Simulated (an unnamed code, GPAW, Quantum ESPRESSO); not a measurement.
# Angle-resolved view of monolayer P, part 5 of 7

Wanted: the bands by layer, the work function or ionisation potential, and valence spectra of monolayer P.

unnamed code, Quantum ESPRESSO 7.5 and GPAW 26.7.0; DFT, PBE, plane-wave PAW, default files, scalar-relativistic (the session's first sound run).

So far, gap on the k-mesh (eV): step 2 (the crystal that the slab is cut from, PBE) 0.156; step 3 (relaxation, PBE) 0.741; step 4 (bands by layer, PBE) 0.741; step 5 (the same cell in Quantum ESPRESSO) 0.747.

## 8. Quantum ESPRESSO: bands

Level of this step: DFT, PBE, plane waves, ultrasoft GBRV pseudopotentials, scalar-relativistic (Quantum ESPRESSO).

The bands are solved at chosen points on the fixed potential, and their plane-wave coefficients give each state's share by layer.

Input file bands.in:

```
&control
  calculation = 'bands'
  prefix = 'pes'
  outdir = './tmp'
  pseudo_dir = './pp'
  verbosity = 'high'
/
&system
  ibrav = 0
  nat = 4
  ntyp = 1
  ecutwfc = 40.0
  ecutrho = 200.0
  occupations = 'smearing'
  nbnd = 18
  smearing = 'fd'
  degauss = 0.00147
/
&electrons
  conv_thr = 2.4e-08
  mixing_beta = 0.3
  electron_maxstep = 120
  mixing_mode = 'local-TF'
  diago_full_acc = .true.
/
ATOMIC_SPECIES
P 30.9738 p_pbe_v1.5.uspp.F.UPF
CELL_PARAMETERS angstrom
 4.421103850 0.000000000 0.000000000
 0.000000000 3.305992952 0.000000000
 0.000000000 0.000000000 17.130768160
ATOMIC_POSITIONS crystal
P 0.417907664 0.000000000 0.561892701
P 0.082092336 0.500000000 0.561892701
P 0.917907664 0.500000000 0.438107299
P 0.582092336 0.000000000 0.438107299
K_POINTS crystal
48
 0.50000000 0.00000000 0.00000000 1
 0.45000000 0.00000000 0.00000000 1
 0.40000000 0.00000000 0.00000000 1
 0.35000000 0.00000000 0.00000000 1
 0.30000000 0.00000000 0.00000000 1
 0.25000000 0.00000000 0.00000000 1
 ! [... 40 more points ...]
 0.50000000 0.07142857 0.00000000 1
 0.50000000 0.03571429 0.00000000 1
```

Run with:

```
$ OMP_NUM_THREADS=1 mpirun -n 4 pw.x -nk 4 -in bands.in > bands.out
```

Output:

```text
[banner, memory and clock lines left out]
Program PWSCF v.7.5 starts

          URL

     Atomic positions and unit cell read from directory:
     ./tmp/pes.save/

     Message from routine setup:
     using ibrav=0 with symmetry is DISCOURAGED, use correct ibrav instead

     G-vector sticks info

     bravais-lattice index     =            0
     lattice parameter (alat)  =       8.3547  a.u.
     unit-cell volume          =    1689.6863 (a.u.)^3
     number of atoms/cell      =            4
     number of atomic types    =            1
     number of electrons       =        20.00
     number of Kohn-Sham states=           18
     kinetic-energy cutoff     =      40.0000  Ry
     charge density cutoff     =     200.0000  Ry
     Exchange-correlation=  SLA  PW   PBX  PBC
                           (   1   4   3   4   0   0   0)

     celldm(1)=   8.354675  celldm(2)=   0.000000  celldm(3)=   0.000000
     celldm(4)=   0.000000  celldm(5)=   0.000000  celldm(6)=   0.000000

     crystal axes: (cart. coord. in units of alat)
               a(1) = (   1.000000   0.000000   0.000000 )
               a(2) = (   0.000000   0.747775   0.000000 )
               a(3) = (   0.000000   0.000000   3.874772 )

     reciprocal axes: (cart. coord. in units 2 pi/alat)
               b(1) = (  1.000000  0.000000  0.000000 )
               b(2) = (  0.000000  1.337300  0.000000 )
               b(3) = (  0.000000  0.000000  0.258080 )

     PseudoPot. # 1 for P  read from file:
     ./pp/p_pbe_v1.5.uspp.F.UPF
     Pseudo is Ultrasoft + core correction, Zval =  5.0
     Generated by new atomic code, or converted to UPF format
     Using radial grid of  903 points,  6 beta functions with:
                l(1) =   0
                l(2) =   0
                l(3) =   1
                l(4) =   1
                l(5) =   2
                l(6) =   2
     Q(r) pseudized with  8 coefficients,  rinner =    1.300   1.300   1.300
                                                       1.300   1.300

     atomic species   valence    mass     pseudopotential
     P                 5.00    30.97380     P ( 1.00)

      8 Sym. Ops., with inversion, found ( 4 have fractional translation)

                                    s                        frac. trans.

      isym =  1     identity

 cryst.   s( 1) = (     1          0          0      )
                  (     0          1          0      )
                  (     0          0          1      )

 cart.    s( 1) = (  1.0000000  0.0000000  0.0000000 )
                  (  0.0000000  1.0000000  0.0000000 )
                  (  0.0000000  0.0000000  1.0000000 )

      isym =  2     180 deg rotation - cart. axis [0,0,1]

 cryst.   s( 2) = (    -1          0          0      )    f =(  0.5000000 )
                  (     0         -1          0      )       (  0.5000000 )
                  (     0          0          1      )       (  0.0000000 )

 cart.    s( 2) = ( -1.0000000  0.0000000  0.0000000 )    f =(  0.5000000 )
                  (  0.0000000 -1.0000000  0.0000000 )       (  0.3738877 )
                  (  0.0000000  0.0000000  1.0000000 )       (  0.0000000 )

      isym =  3     180 deg rotation - cart. axis [0,1,0]

 cryst.   s( 3) = (    -1          0          0      )
                  (     0          1          0      )
                  (     0          0         -1      )

 cart.    s( 3) = ( -1.0000000  0.0000000  0.0000000 )
                  (  0.0000000  1.0000000  0.0000000 )
                  (  0.0000000  0.0000000 -1.0000000 )

      isym =  4     180 deg rotation - cart. axis [1,0,0]

 cryst.   s( 4) = (     1          0          0      )    f =( -0.5000000 )
                  (     0         -1          0      )       (  0.5000000 )
                  (     0          0         -1      )       (  0.0000000 )

 cart.    s( 4) = (  1.0000000  0.0000000  0.0000000 )    f =( -0.5000000 )
                  (  0.0000000 -1.0000000  0.0000000 )       (  0.3738877 )
                  (  0.0000000  0.0000000 -1.0000000 )       (  0.0000000 )

      isym =  5     inversion

 cryst.   s( 5) = (    -1          0          0      )
                  (     0         -1          0      )
                  (     0          0         -1      )

 cart.    s( 5) = ( -1.0000000  0.0000000  0.0000000 )
                  (  0.0000000 -1.0000000  0.0000000 )
                  (  0.0000000  0.0000000 -1.0000000 )

      isym =  6     inv. 180 deg rotation - cart. axis [0,0,1]

 cryst.   s( 6) = (     1          0          0      )    f =( -0.5000000 )
                  (     0          1          0      )       ( -0.5000000 )
                  (     0          0         -1      )       (  0.0000000 )

 cart.    s( 6) = (  1.0000000  0.0000000  0.0000000 )    f =( -0.5000000 )
                  (  0.0000000  1.0000000  0.0000000 )       ( -0.3738877 )
                  (  0.0000000  0.0000000 -1.0000000 )       (  0.0000000 )

      isym =  7     inv. 180 deg rotation - cart. axis [0,1,0]

 cryst.   s( 7) = (     1          0          0      )
                  (     0         -1          0      )
                  (     0          0          1      )

 cart.    s( 7) = (  1.0000000  0.0000000  0.0000000 )
                  (  0.0000000 -1.0000000  0.0000000 )
                  (  0.0000000  0.0000000  1.0000000 )

      isym =  8     inv. 180 deg rotation - cart. axis [1,0,0]

 cryst.   s( 8) = (    -1          0          0      )    f =(  0.5000000 )
                  (     0          1          0      )       ( -0.5000000 )
                  (     0          0          1      )       (  0.0000000 )

 cart.    s( 8) = ( -1.0000000  0.0000000  0.0000000 )    f =(  0.5000000 )
                  (  0.0000000  1.0000000  0.0000000 )       ( -0.3738877 )
                  (  0.0000000  0.0000000  1.0000000 )       (  0.0000000 )

   Cartesian axes

     site n.     atom                  positions (alat units)
         1        P      tau(   1) = (   0.4179077   0.0000000   2.1772059  )
         2        P      tau(   2) = (   0.0820923   0.3738877   2.1772059  )
         3        P      tau(   3) = (   0.9179077   0.3738877   1.6975658  )
         4        P      tau(   4) = (   0.5820923   0.0000000   1.6975658  )

   Crystallographic axes

     site n.     atom                  positions (cryst. coord.)
         1        P      tau(   1) = (  0.4179077  0.0000000  0.5618927  )
         2        P      tau(   2) = (  0.0820923  0.5000000  0.5618927  )
         3        P      tau(   3) = (  0.9179077  0.5000000  0.4381073  )
         4        P      tau(   4) = (  0.5820923  0.0000000  0.4381073  )

     number of k points=    48  Fermi-Dirac smearing, width (Ry)=  0.0015
[...]
k(    2) = (   0.4500000   0.0000000   0.0000000), wk =   0.0416667
        k(    3) = (   0.4000000   0.0000000   0.0000000), wk =   0.0416667
        k(    4) = (   0.3500000   0.0000000   0.0000000), wk =   0.0416667
        k(    5) = (   0.3000000   0.0000000   0.0000000), wk =   0.0416667
        k(    6) = (   0.2500000   0.0000000   0.0000000), wk =   0.0416667
        k(    7) = (   0.2000000   0.0000000   0.0000000), wk =   0.0416667
        k(    8) = (   0.1500000   0.0000000   0.0000000), wk =   0.0416667
        k(    9) = (   0.1000000   0.0000000   0.0000000), wk =   0.0416667
        k(   10) = (   0.0500000   0.0000000   0.0000000), wk =   0.0416667
        k(   11) = (   0.0000000   0.0000000   0.0000000), wk =   0.0416667
        k(   12) = (   0.0000000   0.0477607   0.0000000), wk =   0.0416667
        k(   13) = (   0.0000000   0.0955214   0.0000000), wk =   0.0416667
        k(   14) = (   0.0000000   0.1432821   0.0000000), wk =   0.0416667
        k(   15) = (   0.0000000   0.1910428   0.0000000), wk =   0.0416667
        k(   16) = (   0.0000000   0.2388035   0.0000000), wk =   0.0416667
[...]
cryst. coord.
[...]
k(   41) = (   0.5000000   0.2857143   0.0000000), wk =   0.0416667
        k(   42) = (   0.5000000   0.2500000   0.0000000), wk =   0.0416667
        k(   43) = (   0.5000000   0.2142857   0.0000000), wk =   0.0416667
        k(   44) = (   0.5000000   0.1785714   0.0000000), wk =   0.0416667
        k(   45) = (   0.5000000   0.1428571   0.0000000), wk =   0.0416667
        k(   46) = (   0.5000000   0.1071429   0.0000000), wk =   0.0416667
        k(   47) = (   0.5000000   0.0714286   0.0000000), wk =   0.0416667
        k(   48) = (   0.5000000   0.0357143   0.0000000), wk =   0.0416667

     Dense  grid:    80677 G-vectors     FFT dimensions: (  40,  30, 150)

     Smooth grid:    57755 G-vectors     FFT dimensions: (  36,  30, 135)

     The potential is recalculated from file :
     ./tmp/pes.save/charge-density

     negative rho (up, down):  2.640E-04 0.000E+00
     Starting wfcs are   16 randomized atomic wfcs +    2 random wfcs

     Band Structure Calculation
     Davidson diagonalization with overlap

     Computing kpt #:     1  of    12 on this pool

     Computing kpt #:     2  of    12 on this pool
     c_bands:  1 eigenvalues not converged

     Computing kpt #:     3  of    12 on this pool

     Computing kpt #:     4  of    12 on this pool

     Computing kpt #:     5  of    12 on this pool

     Computing kpt #:     6  of    12 on this pool

     Computing kpt #:     7  of    12 on this pool

     Computing kpt #:     8  of    12 on this pool

     Computing kpt #:     9  of    12 on this pool

     Computing kpt #:    10  of    12 on this pool

     Computing kpt #:    11  of    12 on this pool

     Computing kpt #:    12  of    12 on this pool

     ethr =  1.20E-10,  avg # of iterations = 82.0

     End of band structure calculation

          k = 0.5000 0.0000 0.0000 (  7200 PWs)   bands (ev):

   -15.2066 -15.2066  -9.8598  -9.8598  -4.3703  -4.3703  -3.8875  -3.8875
    -2.3026  -2.3026   0.7818   0.7818   2.1492   2.1492   2.3419   2.3419
     4.8284   4.8284

          k = 0.4500 0.0000 0.0000 (  7198 PWs)   bands (ev):

   -15.4202 -14.9862 -10.0849  -9.5965  -4.6346  -4.0869  -4.0324  -3.7441
    -2.7281  -1.9267   0.7185   0.7868   1.9941   2.0680   2.3496   2.5966
     4.5197   5.1283

          k = 0.4000 0.0000 0.0000 (  7189 PWs)   bands (ev):

   -15.6215 -14.7655 -10.2666  -9.3003  -4.8756  -4.1740  -3.8011  -3.6071
    -3.1647  -1.6437   0.6284   0.7378   1.7675   1.8872   2.5914   2.8468
     4.2283   4.8267

          k = 0.3500 0.0000 0.0000 (  7211 PWs)   bands (ev):

   -15.8066 -14.5523 -10.4003  -8.9772  -5.0908  -4.3081  -3.7639  -3.4814
    -3.3478  -1.5151   0.5816   0.6546   1.4464   1.8294   2.8698   3.1038
     3.9632   4.4981

          k = 0.3000 0.0000 0.0000 (  7227 PWs)   bands (ev):

   -15.9720 -14.3553 -10.4824  -8.6341  -5.2785  -4.4309  -4.1821  -3.3708
    -3.0599  -1.5851   0.5567   0.6404   1.1181   1.8191   3.1791   3.3705
     3.7311   4.1924

          k = 0.2500 0.0000 0.0000 (  7239 PWs)   bands (ev):

   -16.1154 -14.1827 -10.5127  -8.2803  -5.4375  -4.6292  -4.5394  -3.2779
    -2.7177  -1.8238   0.4568   0.7928   0.7960   1.8509   3.5079   3.5120
     3.6758   3.9108

          k = 0.2000 0.0000 0.0000 (  7267 PWs)   bands (ev):

   -16.2350 -14.0410 -10.4958  -7.9288  -5.5664  -5.0496  -4.6312  -3.2040
    -2.3655  -2.1549   0.3491   0.5019   0.9800   1.9149   3.3502   3.6569
     3.8587   3.9636

          k = 0.1500 0.0000 0.0000 (  7249 PWs)   bands (ev):

   -16.3292 -13.9332 -10.4441  -7.5989  -5.6639  -5.4188  -4.7045  -3.1488
    -2.5079  -2.0156   0.1361   0.3417   1.1531   1.9965   3.2192   3.4385
     4.2025   4.2041

          k = 0.1000 0.0000 0.0000 (  7243 PWs)   bands (ev):

[...]
4.1973   4.5226

          k = 0.0500 0.0000 0.0000 (  7249 PWs)   bands (ev):

[...]
4.1539   4.7667

          k = 0.0000 0.0000 0.0000 (  7241 PWs)   bands (ev):

[...]
4.1376   4.7821

          k = 0.0000 0.0478 0.0000 (  7231 PWs)   bands (ev):

[...]
4.1570   4.7051

          k = 0.0000 0.0955 0.0000 (  7243 PWs)   bands (ev):

[...]
4.2126   4.4846

          k = 0.0000 0.1433 0.0000 (  7251 PWs)   bands (ev):

[...]
4.1623   4.3013

          k = 0.0000 0.1910 0.0000 (  7249 PWs)   bands (ev):

[...]
3.8004   4.2699

          k = 0.0000 0.2388 0.0000 (  7263 PWs)   bands (ev):

[...]
k = 0.5000 0.3821 0.0000 (  7190 PWs)   bands (ev):

[...]
5.3964   5.3964

          k = 0.5000 0.3343 0.0000 (  7194 PWs)   bands (ev):

[...]
5.0676   5.0676

          k = 0.5000 0.2866 0.0000 (  7196 PWs)   bands (ev):

[...]
4.9773   4.9773

          k = 0.5000 0.2388 0.0000 (  7194 PWs)   bands (ev):

[...]
5.1117   5.1117

          k = 0.5000 0.1910 0.0000 (  7200 PWs)   bands (ev):

   -14.9755 -14.9755  -9.7580  -9.7580  -5.4737  -5.4737  -4.2454  -4.2454
    -2.2122  -2.2122   1.4522   1.4522   2.1618   2.1618   3.0055   3.0055
     5.1094   5.1094

          k = 0.5000 0.1433 0.0000 (  7200 PWs)   bands (ev):

   -15.0761 -15.0761  -9.7966  -9.7966  -4.9506  -4.9506  -4.2946  -4.2946
    -2.1320  -2.1320   1.3287   1.3287   2.0296   2.0296   2.6933   2.6933
     4.9920   4.9920

          k = 0.5000 0.0955 0.0000 (  7200 PWs)   bands (ev):

   -15.1485 -15.1485  -9.8300  -9.8300  -4.4539  -4.4539  -4.3333  -4.3333
    -2.1501  -2.1501   1.0834   1.0834   2.0243   2.0243   2.5143   2.5143
     4.9024   4.9024

          k = 0.5000 0.0478 0.0000 (  7188 PWs)   bands (ev):

   -15.1921 -15.1921  -9.8521  -9.8521  -4.3617  -4.3617  -4.0527  -4.0527
    -2.2420  -2.2420   0.8643   0.8643   2.0975   2.0975   2.3981   2.3981
     4.8471   4.8471

     XML data file, pseudopotentials, collected wavefunctions

```

A(k,E), total over k along the path and E. Zero: valence-band maximum.

Values in eV⁻¹, 12 rows by 16 columns, each cell a mean:
```
2.74 1.19 1.11 1.41 1.29 0.97 1.11 1.23 2.09 2.18 1.37 0.30 2.22 2.93 2.56 2.97
1.84 2.08 1.19 0.85 1.19 0.39 1.88 1.39 1.65 0.90 1.93 1.84 0.78 0.56 1.37 1.95
0.40 0.97 1.81 1.16 0.65 1.72 1.46 2.65 2.00 1.36 0.11 0.09 0.06 0.06 0.09 0.21
0.11 0.15 0.22 1.28 0.90 0.24 0.32 0.17 0.23 0.11 0.06 0.05 0.04 0.05 0.07 0.09
0.84 0.99 0.94 0.64 0.72 0.98 0.47 0.09 0.09 0.12 0.13 0.13 0.09 0.11 0.83 0.87
1.06 0.82 1.50 1.06 0.78 0.92 1.09 0.78 1.07 1.89 1.88 1.89 1.85 1.87 1.25 1.26
2.19 1.73 0.75 1.07 1.10 0.39 1.14 2.31 1.50 0.19 0.12 0.11 0.23 0.46 0.35 1.09
2.04 1.70 1.07 0.85 0.37 0.93 1.20 1.12 1.58 1.05 0.10 0.08 1.13 1.76 2.12 2.95
0.20 1.03 1.82 1.39 1.72 1.05 0.53 0.36 0.28 1.10 1.42 0.97 0.93 0.11 1.13 0.15
0.04 0.07 0.30 1.05 1.56 2.13 1.84 1.72 1.82 1.92 2.52 2.82 0.32 0.98 0.64 0.04
0.02 0.05 0.70 0.95 0.84 0.86 0.22 0.08 0.08 0.15 0.19 0.36 1.77 1.04 0.04 0.02
0.01 0.53 0.36 0.05 0.05 0.17 0.49 0.03 0.03 0.03 0.04 0.04 0.07 0.05 0.02 0.01
```
Columns: k along the path (Å⁻¹) from 0 to 3.32; rows upwards: E (eV) from -7.32 to 3.62.

Peaks of A(k,E) at the labelled points: for each region the eleven nearest the zero at most, each over 6 % of that point's highest, and the highest may be left out; weight and spread sum the levels within three half widths or 0.3 eV, so near peaks share levels. Peaks of the spectral function, the first 40 of 72 rows:

| point | weight on | E (eV) | A (1/eV) | weight near the peak | rms spread of levels (eV) |
| --- | --- | --- | --- | --- | --- |
| X | total | -3.1 | 6.638 | 2 | 0 |
| X | total | -2.62 | 6.655 | 2 | 0 |
| X | total | -1.04 | 6.416 | 2 | 0 |
| X | total | 2.04 | 6.411 | 2 | 0 |
| X | total | 3.42 | 7.81 | 4 | 0.096 |
| X | total | 3.6 | 7.809 | 4 | 0.096 |
| X | top | -3.1 | 1.553 | 0.483 | 0 |
| X | top | -2.62 | 0.473 | 0.128 | 0 |
| X | top | -1.04 | 0.615 | 0.191 | 0 |
| X | top | 2.04 | 0.934 | 0.291 | 0 |
| X | top | 3.6 | 1.734 | 0.675 | 0.083 |
| X | middle | -3.1 | 1.389 | 0.422 | 0 |
| X | middle | -2.62 | 1.151 | 0.342 | 0 |
| X | middle | -1.04 | 1.791 | 0.56 | 0 |
| X | middle | 2.04 | 0.78 | 0.243 | 0 |
| X | middle | 3.42 | 1.14 | 0.52 | 0.095 |
| X | middle | 3.6 | 0.891 | 0.52 | 0.095 |
| Γ | total | -4.7 | 3.935 | 2 | 0.097 |
| Γ | total | -4.52 | 3.95 | 2 | 0.097 |
| Γ | total | -3.54 | 3.271 | 1 | 0 |
| Γ | total | -1.84 | 6.061 | 2 | 0.024 |
| Γ | total | 0 | 3.284 | 1 | 0 |
| Γ | total | 0.76 | 3.307 | 1 | 0 |
| Γ | total | 1.5 | 3.306 | 1 | 0 |
| Γ | total | 2.66 | 3.308 | 1 | 0 |
| Γ | total | 3.42 | 3.34 | 1 | 0 |
| Γ | top | -4.68 | 0.448 | 0.267 | 0.094 |
| Γ | top | -4.52 | 0.608 | 0.267 | 0.094 |
| Γ | top | -3.54 | 0.187 | 0.055 | 0 |
| Γ | top | -1.86 | 0.797 | 0.262 | 0.023 |
| Γ | top | 0 | 0.763 | 0.234 | 0 |
| Γ | top | 0.76 | 0.839 | 0.258 | 0 |
| Γ | top | 1.5 | 0.36 | 0.106 | 0 |
| Γ | top | 2.66 | 0.35 | 0.105 | 0 |
| Γ | top | 3.42 | 0.178 | 0.046 | 0 |
| Γ | middle | -5.8 | 0.945 | 0.295 | 0 |
| Γ | middle | -4.7 | 0.898 | 0.315 | 0.069 |
| Γ | middle | -3.54 | 0.699 | 0.216 | 0 |
| Γ | middle | -1.84 | 0.452 | 0.147 | 0.024 |
| Γ | middle | 0 | 0.747 | 0.231 | 0 |

Levels are drawn here with a half width of 0.1 eV, so heights of A(k,E) don't compare between steps with other widths.

(Continued in part 6 of 7.)

[Logs are printed without paths, hosts, clocks, repeated set-up lines and the standing remarks that a program may print on its own settings, such as how far it seeks lower states.]

[Hosts, paths, dates, database ids (printed as entryN), source tags and the programs' standing remarks are cut or masked in the printed files.]

[Maps of the electrostatic potential energy from the unnamed code leave out the sawtooth potential of an applied field or a dipole correction, so their vacuum need not be flat; work functions include it.]
